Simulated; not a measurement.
## Magnetic state of Mn3Sn from several starts

Aim: find out whether Mn3Sn carries moments, and which collinear order costs least.

Program: an electronic-structure code. Level of theory: PBEsol; plane-wave spin-polarised DFT, collinear, default PAW files, self-consistent single point. Results are calculated unless marked as measured.

The experiments to compare with:

For Mn3Sn, hexagonal kagome, inverse triangular antiferromagnet (bulk crystal), “Flat band-engineered spin-density wave and the emergent multi-k magnetic state in the topological kagome metal Mn3Sn” (2023, arxiv:2306.04312) quotes earlier work: moment (ordered moment per Mn, earlier study) 3 ± 0.01 μB [literature value from an earlier study, temperature not stated; this work finds about …].

In doubt: warnings of the run leave room for a lower electronic state, so energies may not be the lowest and differences between runs may mislead.

## Step 1: Set-up

The structure is hexagonal, space group P6_3/mmc (No. 194). Conventional cell: a = 5.670 Å, b = 5.670 Å, c = 4.530 Å, α = 90.00°, β = 90.00°, γ = 120.00°. Mn has 4 Sn at 2.79 to 2.84 Å and 8 Mn at 2.80 to 2.84 Å nearest. Nearest to Sn lie 12 Mn at 2.79 to 2.84 Å. Farther neighbours are not listed.

Structure file:

```cif
data_structure
_symmetry_space_group_name_H-M 'P 1'
_symmetry_Int_Tables_number 1
_cell_length_a 5.6700
_cell_length_b 5.6700
_cell_length_c 4.5300
_cell_angle_alpha 90.000
_cell_angle_beta 90.000
_cell_angle_gamma 120.000
_cell_volume 126.12
loop_
_atom_site_label
_atom_site_type_symbol
_atom_site_fract_x
_atom_site_fract_y
_atom_site_fract_z
_atom_site_occupancy
Mn1 Mn 0.83300 0.66600 0.25000 1
Mn2 Mn 0.16700 0.83300 0.75000 1
Mn3 Mn 0.33400 0.16700 0.25000 1
Mn4 Mn 0.16700 0.33400 0.75000 1
Mn5 Mn 0.83300 0.16700 0.25000 1
Mn6 Mn 0.66600 0.83300 0.75000 1
Sn7 Sn 0.33333 0.66667 0.25000 1
Sn8 Sn 0.66667 0.33333 0.75000 1
```

## Step 2: Start 1: ferro ++++++

The first start has every moment pointing the same way.

input.yaml

```yaml
crystal:
  lattice:
    - [5.67, 0.0, 0.0]
    - [-2.835, 4.9103640395, 0.0]
    - [0.0, 0.0, 4.53]
  atoms:
    - { symbol: Mn, position: [0.833, 0.666, 0.25], spin: 3.5 }
    - { symbol: Mn, position: [0.167, 0.833, 0.75], spin: 3.5 }
    - { symbol: Mn, position: [0.334, 0.167, 0.25], spin: 3.5 }
    - { symbol: Mn, position: [0.167, 0.334, 0.75], spin: 3.5 }
    - { symbol: Mn, position: [0.833, 0.167, 0.25], spin: 3.5 }
    - { symbol: Mn, position: [0.666, 0.833, 0.75], spin: 3.5 }
    - { symbol: Sn, position: [0.3333333333, 0.6666666667, 0.25] }
    - { symbol: Sn, position: [0.6666666667, 0.3333333333, 0.75] }
magnetization:
  spin_polarized: true
kpoints:
  mp_grid: { grid: [8, 8, 8] }
hamiltonian:
  xc: pbesol
scf:
  occupations: { method: fermi_dirac, width: 0.15 }
checkpoint:
  write: ground.run
  compress: false
  write_wavefunctions: false
  write_every: 100000
```

On the command line:

```sh
dft run input.yaml --threads 4 --pin off --max-ram 8192MiB --backend cpu --events-out ev --progress --plain --runs-dir out
```

Numbers of over 12 decimals in the logs are rounded to 6 here.

The log of the run:

```text
band count auto-derived: 85 (N_el = 118.0; filled up to band 59; 84 by the electrons, moments and atoms)
Engine: dft, aarch64-unknown-linux-gnu
Pseudopotentials: kind: paw
Pseudopotential: Mn, paw, valence charge 15, recommended cutoff 420 eV (normal), Mn.paw
Pseudopotential: Sn, paw, valence charge 14, recommended cutoff 420 eV (normal), Sn.paw
Functional definition: PBEsol
  exchange = pbesol_x
  correlation = pbesol_c
Crystal: 8 atoms, lattice volume = 126.123 Å³
Basis set: ecut = 420 eV, 2451 PW (Γ)
Bands: 85, of which v1, the nominal top of the filled ones, is band 59 counted from 1 (58 counted from 0)
Symmetry: 24 space group operations
Space group: P63/mmc (ITA 194), of the structure as read, at distance tolerance 5.0e-5 Å
Magnetic group: BNS 194.263 (UNI 1493), of the structure as read, at distance tolerance 5.0e-5 Å
k-points: 50 of 512
Non-local potential: Mn, projectors of the file, l = 0: 3, l = 1: 2, l = 2: 3, l = 3: 1
Non-local potential: Sn, projectors of the file, l = 0: 2, l = 1: 2, l = 2: 2, l = 3: 2
PAW form: soft (Blöchl's): semilocal exchange-correlation on the pseudo side does not see the compensation charge
PAW frozen core: Mn, regenerated for the run's functional, and the local potential with it (the file was generated under x = pbe(κ = 0.804, μ = 0.219515), c = pbe(β = 0.066725))
PAW frozen core: Sn, regenerated for the run's functional, and the local potential with it (the file was generated under x = pbe(κ = 0.804, μ = 0.219515), c = pbe(β = 0.066725))
PAW one-centre angular grid: Mn, 590 points (default); XC on 64 Gauss nodes
PAW one-centre angular grid: Sn, 590 points (default); XC on 64 Gauss nodes
Initial density: superposition of atomic densities (chi_scale 0.1, normalization cell)
Starting moments: Σ|m| = 21 μB on 6 of 8 sites
Initial wavefunctions: pseudopotential atomic-orbital guess
Functional: x = pbesol(κ = 0.804, μ = 0.123457), c = pbesol(β = 0.046)
iter 1 solved again at ethr=2.18e-3 eV; its pass at ethr=3.10e-3 eV (dr2=2.58e0 eV) is discarded
SCF iter   1: F=—  HF=-35108.222675 eV  |F-HF|=—  |Δ(HF+E_count)|=         —  Δρ=5.64e-2 (↑5.64e-2 ↓2.63e-2)  dr2=2.59e0  dr2_m=1.61e0  M=17.039 μB ∫|m|=17.615 μB  β_m=0.30  ethr=2.18e-3  ⟨swp⟩=1.9  Hψ=41245  notcnv=0
Mixer restart at iter 1: flushing history
preconditioner: auto → Kerker (q_TF=auto, 2.698 Å⁻¹)  [metal: Δε(μ)=0.007 eV  Ē_g=11.838 eV  σ=0.150 eV  W_gap=0.01  n_scr=44 (ndim 8)  ℏωp=27.7 eV  f_vac=0.000  D(μ)=10.11/eV (n_scr^D=130)]
spin=Collinear: Kerker preconditioning applied to the charge; magnetization (m = ρ↑ − ρ↓) channel mixes plain (no charge-response kernel on spin).
SCF iter   2: F=—  HF=-35107.310649 eV  |F-HF|=—  |Δ(HF+E_count)|=   9.12e-1  Δρ=1.30e-2 (↑1.16e-2 ↓1.30e-2)  dr2=8.12e-1  dr2_m=6.12e-2  M=18.555 μB ∫|m|=19.219 μB  β_m=0.32  ethr=2.18e-3  ⟨swp⟩=2.5  Hψ=12622  notcnv=0
SCF iter   3: F=—  HF=-35108.321700 eV  |F-HF|=—  |Δ(HF+E_count)|=    1.01e0  Δρ=1.28e-2 (↑1.28e-2 ↓9.44e-3)  dr2=7.25e-1  dr2_m=4.19e-2  M=18.752 μB ∫|m|=19.472 μB  β_m=0.66  ethr=6.88e-4  ⟨swp⟩=2.0  Hψ=11076  notcnv=0  defer=288
SCF iter   4: F=—  HF=-35109.972693 eV  |F-HF|=—  |Δ(HF+E_count)|=    1.65e0  Δρ=3.81e-3 (↑3.71e-3 ↓3.81e-3)  dr2=1.76e-1  dr2_m=7.98e-4  M=18.533 μB ∫|m|=19.390 μB  β_m=0.83  ethr=6.14e-4  ⟨swp⟩=3.5  Hψ=16094  notcnv=0  defer=476
SCF iter   5: F=—  HF=-35109.898780 eV  |F-HF|=—  |Δ(HF+E_count)|=         —  Δρ=1.49e-3 (↑1.49e-3 ↓8.30e-4)  dr2=6.53e-3  dr2_m=6.36e-4  M=18.498 μB ∫|m|=19.359 μB  β_m=0.83  ethr=1.49e-4  ⟨swp⟩=2.1  Hψ=13125  notcnv=0  defer=509
Mixer restart at iter 5: flushing history
SCF iter   6: F=—  HF=-35109.910276 eV  |F-HF|=—  |Δ(HF+E_count)|=   1.15e-2  Δρ=2.23e-3 (↑2.23e-3 ↓7.78e-4)  dr2=8.12e-3  dr2_m=6.78e-4  M=18.473 μB ∫|m|=19.325 μB  β_m=0.92  ethr=5.53e-6  ⟨swp⟩=2.2  Hψ=12349  notcnv=0  defer=509
SCF iter   7: F=—  HF=-35109.913701 eV  |F-HF|=—  |Δ(HF+E_count)|=   3.43e-3  Δρ=2.07e-3 (↑2.07e-3 ↓7.36e-4)  dr2=1.52e-3  dr2_m=2.06e-3  M=18.558 μB ∫|m|=19.411 μB  β_m=0.74  ethr=5.53e-6  ⟨swp⟩=2.0  Hψ=14995  notcnv=0  defer=510
SCF iter   8: F=—  HF=-35109.912230 eV  |F-HF|=—  |Δ(HF+E_count)|=   1.47e-3  Δρ=3.91e-4 (↑2.67e-4 ↓3.91e-4)  dr2=1.47e-4  dr2_m=9.92e-5  M=18.532 μB ∫|m|=19.384 μB  β_m=0.87  ethr=1.29e-6  ⟨swp⟩=2.0  Hψ=13807  notcnv=0  defer=510
SCF iter   9: F=—  HF=-35109.912230 eV  |F-HF|=—  |Δ(HF+E_count)|=   8.27e-8  Δρ=8.79e-5 (↑8.79e-5 ↓5.46e-5)  dr2=6.40e-6  dr2_m=4.40e-6  M=18.541 μB ∫|m|=19.394 μB  β_m=0.85  ethr=1.25e-7  ⟨swp⟩=2.0  Hψ=10763  notcnv=0  defer=510
SCF iter  10: F=—  HF=-35109.912228 eV  |F-HF|=—  |Δ(HF+E_count)|=   2.44e-6  Δρ=1.57e-5 (↑1.09e-5 ↓1.57e-5)  dr2=1.08e-6  dr2_m=4.26e-8  M=18.541 μB ∫|m|=19.394 μB  β_m=0.92  ethr=5.42e-9  ⟨swp⟩=2.5  Hψ=12431  notcnv=0  defer=510
SCF iter  11: F=—  HF=-35109.912228 eV  |F-HF|=—  |Δ(HF+E_count)|=   3.55e-7  Δρ=5.33e-6 (↑5.33e-6 ↓3.48e-6)  dr2=3.13e-8  dr2_m=1.49e-8  M=18.542 μB ∫|m|=19.395 μB  β_m=0.96  ethr=9.18e-10  ⟨swp⟩=2.0  Hψ=11028  notcnv=0  defer=510
SCF iter  12: F=-35109.912228 eV  HF=-35109.912228 eV  |F-HF|=1.31e-8  |Δ(HF+E_count)|=   2.15e-8  Δρ=2.12e-6 (↑2.12e-6 ↓1.73e-6)  dr2=1.88e-8  dr2_m=6.81e-11  M=18.542 μB ∫|m|=19.395 μB  ethr=2.65e-11  ⟨swp⟩=1.8  Hψ=21682  notcnv=0
SCF 1 converged in 12 iterations: F = -35109.912228 eV  dr2 = 1.88e-8
  greatest PAW one-centre occupation: 1.002 electrons in one spin orbital (limit 2), on the Mn atom at site 5 (counted from 0), in its partial waves of l = 1
WARN: an SCF from ferrimagnetic starting moments (-3.50, 3.50, 3.50, -3.50, 3.50, 3.50, 0.00, 0.00 Bohr magnetons, atom by atom) was not made, by what the run has read of turns of its moments that order reads lower: the deck asks for what bars it, or types moments that do (magnetization.spin_polarized, in the input reference, names some of the keys), or the run goes by scf.lower_state_search: light, the default, which as a rule tries one only behind a close that has lost an order of both signs, or on which an open d or half-filled 4f shell of a PAW file has lost a moment that was set nearer to Hund's than to what is left; [rest of the remark cut]
SCF converged after 12 iterations
Magnetization: 18.5419 μB (68.2709 up, 49.7291 down)
Absolute magnetization: 19.4023 μB (∫|ρ↑−ρ↓|, with the PAW one-centre terms)
Spin contamination: 0.3513 ħ² per cell (⟨S²⟩ above its minimum at these occupations)
Per-site moments (μB) at R_I (Å): [(3.080020, 1.151946), (3.080020, 1.151946), (3.080020, 1.151946), (3.080020, 1.151946), (3.080020, 1.151946), (3.080020, 1.151946), (-0.120629, 1.151946), (-0.120629, 1.151946)]
Free energy (F): -35109.912228 eV
Harris-Foulkes:  -35109.912228 eV  (|F-HF|=1.31e-8)
Internal energy: -35109.315093 eV  (E = F + TS)
E sigma→0 (E₀):  -35109.613660 eV
Entropy (-TS):   -0.597135 eV (-74.642 meV/atom)
Fermi energy:    14.970192 eV
--- Per-component energies (eV) ---
  E_band       = -1435.775591
  E_kinetic    = 2200.383886
  E_local      = -12713.428188  (includes V_loc(G=0)·N_el)
  E_nonlocal   = 1426.807542
  E_hartree    = 5622.369670
  E_xc         = -1428.664798
  E_vxc        = -1055.832586  (∫ρ·V_xc dr)
  E_paw        = -15779.280601  (= ΣΔE_a)
  E_vpaw       = -2538.427830  (= ΣTr[D̂ρ^β])
  E_aug_tail   = -0.000058  (compensation charges beyond the density's cutoff)
  E_ewald      = -14439.090126
  E_core_change = 1.587581  (= ΣΔE_core)
  E_smearing   = -0.597135  (= −TS)
  E_closure    = -0.000000  (closes the sum)
  Σ components = -35109.912228   (vs F -35109.912228, Δ=0.00e0)
```

Elapsed: 30 s, on 4 threads of Arm Neoverse V1, shared host; peak memory 1.1 GiB; 1.8 min of CPU time.

Site moment by atom:

| atom | site moment (μB) |
| --- | --- |
| Mn1 | 3.08 |
| Mn2 | 3.08 |
| Mn3 | 3.08 |
| Mn4 | 3.08 |
| Mn5 | 3.08 |
| Mn6 | 3.08 |
| Sn7 | -0.12 |
| Sn8 | -0.12 |

The run ends ferromagnetic, with moments up to 3.08 μB.

## Step 3: Order 2, typed as antiferro +−+−+−

Opposed moments come next; the k mesh has the same density, so that energies compare.

input.yaml, the sections that differ from step 2:

```yaml
crystal:
  lattice:
    - [5.67, 0.0, 0.0]
    - [-2.835, 4.9103640395, 0.0]
    - [0.0, 0.0, 4.53]
  atoms:
    - { symbol: Mn, position: [0.833, 0.666, 0.25], spin: 3.5 }
    - { symbol: Mn, position: [0.167, 0.833, 0.75], spin: -3.5 }
    - { symbol: Mn, position: [0.334, 0.167, 0.25], spin: 3.5 }
    - { symbol: Mn, position: [0.167, 0.334, 0.75], spin: -3.5 }
    - { symbol: Mn, position: [0.833, 0.167, 0.25], spin: 3.5 }
    - { symbol: Mn, position: [0.666, 0.833, 0.75], spin: -3.5 }
    - { symbol: Sn, position: [0.3333333333, 0.6666666667, 0.25] }
    - { symbol: Sn, position: [0.6666666667, 0.3333333333, 0.75] }
# magnetization, kpoints, hamiltonian, scf, checkpoint: as in step 2
```

The log of the run:

```text
[...]
Crystal: 8 atoms, lattice volume = 126.123 Å³
Basis set: ecut = 420 eV, 2451 PW (Γ)
Bands: 85, of which v1, the nominal top of the filled ones, is band 59 counted from 1 (58 counted from 0)
Symmetry: 12 space group operations
[...]
k-points: 50 of 512 (time reversal used)
[...]
Starting moments: Σ|m| = 21 μB on 6 of 8 sites
Starting magnetic order: antiferromagnet; an inversion exchanges its spin sublattices: spin-degenerate at every k-point
[...]
SCF iter  13: F=-35110.099379 eV  HF=-35110.099379 eV  |F-HF|=1.41e-8  |Δ(HF+E_count)|=   2.33e-9  Δρ=1.92e-6 (↑1.92e-6 ↓1.69e-6)  dr2=1.58e-8  dr2_m=1.51e-10  M=0.000 μB ∫|m|=18.373 μB  ethr=2.63e-11  ⟨swp⟩=1.0  Hψ=20565  notcnv=0
SCF 1 converged in 13 iterations: F = -35110.099379 eV  dr2 = 1.58e-8
[...]
SCF converged after 13 iterations
Magnetization: 0.0000 μB (59.0000 up, 59.0000 down)
Absolute magnetization: 18.3832 μB (∫|ρ↑−ρ↓|, with the PAW one-centre terms)
[...]
Per-site moments (μB) at R_I (Å): [(2.931063, 1.151946), (-2.931064, 1.151946), (2.931063, 1.151946), (-2.931064, 1.151946), (2.931063, 1.151946), (-2.931064, 1.151946), (-0.00625237, 1.151946), (0.00625203, 1.151946)]
Free energy (F): -35110.099379 eV
[...]
Internal energy: -35109.347959 eV  (E = F + TS)
E sigma→0 (E₀):  -35109.723669 eV
Entropy (-TS):   -0.751420 eV (-93.927 meV/atom)
Fermi energy:    15.048812 eV
[...]
```

Wall time 47 s (4 threads); peak memory 1.1 GiB; 3.1 min of CPU time.

Site moment by atom:

| atom | site moment (μB) |
| --- | --- |
| Mn1 | 2.93 |
| Mn2 | -2.93 |
| Mn3 | 2.93 |
| Mn4 | -2.93 |
| Mn5 | 2.93 |
| Mn6 | -2.93 |
| Sn7 | -0.01 |
| Sn8 | 0.01 |

The run ends antiferromagnetic, with moments up to 2.93 μB, 23.4 meV an atom below the first run in free energy.

## Step 4: Run 3 (antiferro ++−+−−)

A self-consistent run from these starting moments shows which magnetic state they lead to.

input.yaml, the sections that differ from step 3:

```yaml
crystal:
  lattice:
    - [5.67, 0.0, 0.0]
    - [-2.835, 4.9103640395, 0.0]
    - [0.0, 0.0, 4.53]
  atoms:
    - { symbol: Mn, position: [0.833, 0.666, 0.25], spin: 3.5 }
    - { symbol: Mn, position: [0.167, 0.833, 0.75], spin: 3.5 }
    - { symbol: Mn, position: [0.334, 0.167, 0.25], spin: -3.5 }
    - { symbol: Mn, position: [0.167, 0.334, 0.75], spin: 3.5 }
    - { symbol: Mn, position: [0.833, 0.167, 0.25], spin: -3.5 }
    - { symbol: Mn, position: [0.666, 0.833, 0.75], spin: -3.5 }
    - { symbol: Sn, position: [0.3333333333, 0.6666666667, 0.25] }
    - { symbol: Sn, position: [0.6666666667, 0.3333333333, 0.75] }
# magnetization, kpoints, hamiltonian, scf, checkpoint: as in step 3
```

The log of the run:

```text
[...]
Crystal: 8 atoms, lattice volume = 126.123 Å³
Basis set: ecut = 420 eV, 2451 PW (Γ)
Bands: 85, of which v1, the nominal top of the filled ones, is band 59 counted from 1 (58 counted from 0)
Symmetry: 2 space group operations
[...]
k-points: 170 of 512 (time reversal used)
[...]
Starting moments: Σ|m| = 21 μB on 6 of 8 sites
[...]
Per-site moments (μB) at R_I (Å): [(3.147917, 1.151946), (2.889074, 1.151946), (-3.065372, 1.151946), (3.065383, 1.151946), (-2.889078, 1.151946), (-3.147922, 1.151946), (-0.00174478, 1.151946), (0.00174504, 1.151946)]
Free energy (F): -35110.224734 eV
[...]
Internal energy: -35109.496206 eV  (E = F + TS)
E sigma→0 (E₀):  -35109.860470 eV
Entropy (-TS):   -0.728528 eV (-91.066 meV/atom)
Fermi energy:    15.103966 eV
[...]
[key lines of the parts left out:]
SCF converged after 15 iterations
Magnetization: -0.0000 μB (59.0000 up, 59.0000 down)
```

It took 3 min on 4 threads; peak memory 2.5 GiB.

Site moment by atom:

| atom | site moment (μB) |
| --- | --- |
| Mn1 | 3.15 |
| Mn2 | 2.89 |
| Mn3 | -3.07 |
| Mn4 | 3.07 |
| Mn5 | -2.89 |
| Mn6 | -3.15 |
| Sn7 | 0.00 |
| Sn8 | 0.00 |

The run ends antiferromagnetic, with moments up to 3.15 μB, 39.1 meV an atom below the first run in free energy.

[end of part 1 of 2]

[Logs and program files are shortened in this print: banners, set-up blocks, solver, clock and traceback lines can be left out without a mark of their own.]

[Logs are printed without paths, hosts, clocks, repeated set-up lines and the standing remarks that a program may print on its own settings, such as how far it seeks lower states.]

[Hosts, paths, dates, database ids (printed as entryN), source tags and the programs' standing remarks are cut or masked in the printed files.]

[Where a cell is said to come from a database of computed structures, the database is the Materials Project.]
